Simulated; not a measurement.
# Sound velocities of silicon along [100], [110] and [111] from computed elastic constants

A resonator or delay line cut from single-crystal silicon has a frequency or a delay set by the speed of sound along the cut. Silicon in the diamond structure is cubic, but a cubic crystal need not carry sound equally fast in all directions. Three elastic constants and the density settle how fast each wave runs and how much the direction matters. Here they come from a density-functional calculation, so it must also be judged how closely measured constants should agree with them.

## From the equation of motion to Christoffel's equation

For small strains the stress is linear in the strain, and the balance of forces on a volume element of a uniform crystal reads

$$\rho\,\ddot u_i = C_{ijkl}\,\partial_j\partial_l u_k .$$

This treats the crystal as a continuum, which requires wavelengths much longer than the lattice constant. Insert a plane wave $u_k = U_k\,e^{i(q\,\mathbf n\cdot\mathbf r-\omega t)}$ with unit vector $\mathbf n$ and velocity $v=\omega/q$. Each time derivative gives $-i\omega$ and each space derivative $iqn_j$, so that after division by $q^2$

$$(\Gamma_{ik}-\rho v^2\delta_{ik})\,U_k=0,\qquad \Gamma_{ik}=C_{ijkl}\,n_jn_l .$$

The eigenvalues of $\Gamma$ are the three values of $\rho v^2$, and its eigenvectors are the polarisations.

In a cubic crystal the only non-zero constants are those of the types $C_{1111}=C_{11}$, $C_{1122}=C_{12}$ and $C_{1212}=C_{1221}=C_{44}$. The sums over $j$ and $l$ leave

$$\Gamma_{11}=C_{11}n_1^2+C_{44}(n_2^2+n_3^2),\qquad \Gamma_{12}=(C_{12}+C_{44})\,n_1n_2,$$

and the other elements follow by exchanging indices. Since $n_1^2+n_2^2+n_3^2=1$, the trace is $C_{11}+2C_{44}$ in every direction.

**[100].** $\Gamma$ is diagonal, with $\rho v^2=C_{11}$ for the longitudinal wave and $C_{44}$ for both transverse waves.

**[110].** With $n_1=n_2=1/\sqrt2$ and $n_3=0$,

$$\Gamma_{11}=\Gamma_{22}=\frac{C_{11}+C_{44}}2,\quad \Gamma_{12}=\frac{C_{12}+C_{44}}2,\quad \Gamma_{33}=C_{44}.$$

The sum $\Gamma_{11}+\Gamma_{12}$ belongs to the longitudinal wave and gives $(C_{11}+C_{12}+2C_{44})/2$. The difference belongs to polarisation $[1\bar10]$ and gives $(C_{11}-C_{12})/2$. Polarisation [001] has $C_{44}$.

**[111].** All diagonal elements are $(C_{11}+2C_{44})/3$ and all others $(C_{12}+C_{44})/3$. The vector (1,1,1) has the eigenvalue "diagonal plus twice off-diagonal", $(C_{11}+2C_{12}+4C_{44})/3$. Any vector perpendicular to it has "diagonal minus off-diagonal", $(C_{11}-C_{12}+C_{44})/3$, which occurs twice.

## The computed inputs

| quantity | symbol | value | unit | origin |
| --- | --- | --- | --- | --- |
| elastic constant C₁₁, ions relaxed, 0 K | $C_{11}$ | 160.9 | GPa | computed [1] |
| elastic constant C₁₂, ions relaxed, 0 K | $C_{12}$ | 64.32 | GPa | computed [1] |
| elastic constant C₄₄, ions relaxed, 0 K | $C_{44}$ | 75.51 | GPa | computed [1] |
| mean atomic mass | $\bar M$ | 28.085 | u | tabulated atomic mass (natural abundance) |
| volume an atom | $V_a$ | 19.704 | Å³ | computed [1] |
| computed cubic lattice constant | $a$ | 5.4019 | Å | computed [1] |

[1] Computed: unnamed code, DFT LDA, scalar-relativistic, plane waves, PAW.

Constants: $u$ = 1.6605×10⁻²⁷ kg.

The runs behind the computed values (settings):

| task | program | k mesh | cutoff | occupations | volume an atom (Å³) | gap on the mesh (eV) |
| --- | --- | --- | --- | --- | --- | --- |
| elastic | unnamed code | 10×10×10 | 420 eV | gaussian 0.02 eV | 19.704 | 0.45 |

The smearing of 0.02 eV is small beside the gap of 0.45 eV on the mesh, so the occupations remain those of an insulator.

## Density and velocities

With $1\ \text{Å}^3=10^{-30}\ \mathrm{m^3}$, the density is

$$\rho=\frac{\bar M u}{V_a}=\frac{28.085\times1.6605\times10^{-27}\ \mathrm{kg}}{19.704\times10^{-30}\ \mathrm{m^3}}=2367\ \mathrm{kg/m^3}.$$

With $1\ \mathrm{GPa}=10^9\ \mathrm{kg\,m^{-1}s^{-2}}$, the velocities along [100] are

$$v_L^{[100]}=\sqrt{\frac{160.9\times10^9}{2367}}=8245\ \mathrm{m/s},$$

$$v_T^{[100]}=\sqrt{\frac{75.51\times10^9}{2367}}=5648\ \mathrm{m/s}.$$

The second value also holds along [110] for polarisation [001]. The other two waves along [110] have

$$v_L^{[110]}=\sqrt{\frac{(160.9+64.32+2\times75.51)\times10^9}{2\times2367}}=8915\ \mathrm{m/s},$$

$$v_T^{[110]}=\sqrt{\frac{(160.9-64.32)\times10^9}{2\times2367}}=4517\ \mathrm{m/s}.$$

Along [111],

$$v_L^{[111]}=\sqrt{\frac{(160.9+2\times64.32+4\times75.51)\times10^9}{3\times2367}}=9127\ \mathrm{m/s},$$

$$v_T^{[111]}=\sqrt{\frac{(160.9-64.32+75.51)\times10^9}{3\times2367}}=4923\ \mathrm{m/s}.$$

The trace checks the last pair:

$$\rho\left(v_L^2+2v_T^2\right)=2367\times(9127^2+2\times4923^2)\times10^{-9}=311.9\ \mathrm{GPa},$$

which equals $C_{11}+2C_{44}$.

## How anisotropic the crystal is

The Zener ratio compares the two shear stiffnesses met along [110]:

$$A=\frac{2C_{44}}{C_{11}-C_{12}}=\frac{2\times75.51}{160.9-64.32}=1.56 .$$

For $A=1$ the formulas above give the same velocities in all three directions. Here the two transverse waves along [110] differ by a factor $5648/4517=1.25$, while the longitudinal velocity rises by only about 11% from [100] to [111]. The choice of cut and polarisation therefore matters most for shear waves.

At 1 GHz the longitudinal wavelength is roughly 8 µm, more than ten thousand lattice constants, and the continuum is an excellent description. It fails in the terahertz range, where the transverse branches of silicon flatten strongly towards the zone boundary.

## What measurement should find

**Lattice constant.** LDA binds covalent semiconductors too tightly and usually makes the lattice constant too short by roughly 0.5 to 1%. Zero-point motion and warming to room temperature lengthen the real lattice slightly further. The error bar is therefore mostly upward.

**$C_{11}$.** A volume 2% too small would by itself stiffen the crystal against compression by roughly 8%, since the bulk modulus of most solids rises about four times as fast as the pressure. At a fixed volume, however, LDA tends to be too soft, and the two errors largely cancel. Warming from 0 K softens the constants by roughly 1%. What remains is an uncertainty of about 5% without a dependable sign.

**$C_{44}$.** This shear displaces the two sublattices against each other, and their relaxation lowers the stiffness. The constant is thus a difference between a rigid-ion stiffness and a relaxation term, which enlarges its relative error to about 7%.

Because $v\propto\sqrt{C/\rho}$, these doubts amount to roughly 4% in the velocities, and slightly more for the slow shear wave, which rests on the difference $C_{11}-C_{12}$.

The committed values for ambient conditions are the worked ones, without a shift:

- $C_{44}=75.5\pm5\ \mathrm{GPa}$
- $C_{11}=161\pm8\ \mathrm{GPa}$
- $a=5.40\ \text{Å}$, with an error bar of $+0.05$ and $-0.01\ \text{Å}$

## The bars held, but both constants are too soft

| quantity | this estimate | held against | unit | estimate less reference |
| --- | --- | --- | --- | --- |
| computed C₄₄, against measurement (C44 at ambient conditions (fit of wavefront pattern)) | 75.51 | 79.5 (a) | GPa | −4.0 (−5.0 %) |
| computed C₁₁, against measurement (C11 at ambient conditions (fit of wavefront pattern)) | 160.9 | 165.7 (a) | GPa | −4.8 (−2.9 %) |
| computed lattice constant, against measurement (for the size of the functional's volume error) | 5.4019 | 5.4306 (b) | Å | −0.029 (−0.5 %) |

(a) Measured: "Equation of State, Stability, Anisotropy and Nonlinear Elasticity of Diamond-Cubic (ZB) Silicon by Phonon Imaging at High Pressure" (2010, arXiv:1007.2730); 300 K; picosecond acoustics phonon imaging; undoped single-crystal [100] platelet, 42 um thick, Al coated; Fit of group-velocity curves to imaging pattern; fast transverse mode not detected; values printed as those used for the overlaid curves, close to literature ultrasonic v.

(b) Measured: "Electronic coupling between Bi nanolines and the Si(001) substrate: An experimental and theoretical study" (2017, arXiv:1710.09592); bulk silicon, quoted value; Literature experimental value quoted as DFT input; no source or measurement temperature given.

All three measured values lie inside their bars, though $C_{44}$ used up four fifths of its own. The references for the constants are the values used to fit a phonon-imaging pattern at 300 K, and they lie close to ultrasonic results.

Both computed constants are too low, although the cell is too small and the calculation leaves out thermal softening. Each of these should have made them too high, so the calculation must be too soft at a given volume. The likely cause is the functional.

For $C_{11}$ the size of this softness can be estimated, and here the earlier text needs correcting: it carried the stiffening of the bulk modulus $B$ over to $C_{11}$ in full. In fact

$$C_{11}=B+\frac{2}{3}(C_{11}-C_{12}),\qquad B=\frac{C_{11}+2C_{12}}{3},$$

and in silicon the shear term hardly changes with pressure. A lattice constant 0.5% too short makes the volume about 1.5% too small and raises $B$ by roughly 6%. As $B$ makes up about three fifths of $C_{11}$, that constant rises by only about 4%. Without this gain, and with 1% for warming, $C_{11}$ would be about 8% too low. Its small miss thus rests on cancelling errors. $C_{44}$ rises only weakly with pressure, so the small cell hides less of its error.

## What this means for the velocities

Velocities take half the relative error of their constant, and the density, about 1.5% too high, lowers them by a further 0.8% or so. Along [100], the computed longitudinal velocity is therefore about 2% below the one that follows from the measured constants, and the transverse velocity about 3% below. That is good enough to choose a cut, but not to set a resonator's frequency.

Away from the symmetry directions, Christoffel's equation still gives the velocities, but the waves are no longer purely longitudinal or transverse, and their energy drifts off the wave normal. A device cut at such an angle needs the group velocity as well.

Of the two constants held against measurement, $C_{44}$ has the larger relative error. The transverse velocity along [100] goes as $C_{44}^{1/2}$, so an error of 5% in the constant becomes 2.5% in the velocity. In the longitudinal wave along [111], $C_{44}$ supplies about half of the stiffness, and the same error shifts the velocity by only a little over 1%. The lattice constant enters through the density as $a^{3/2}$ and matters less.

Wall times in the study that this comes from, which may hold more runs than are used here (LDA, Si, 2 atoms, k-mesh 10×10×10, cutoff 420 eV), all on 4 threads of Intel Xeon at 2.70GHz, shared host:

| run | wall time |
| --- | --- |
| cell relaxation | 2.1 s |
| elastic constants | 9.2 s |

[Starting structures of one or more of these runs were taken from the Crystallography Open Database.]
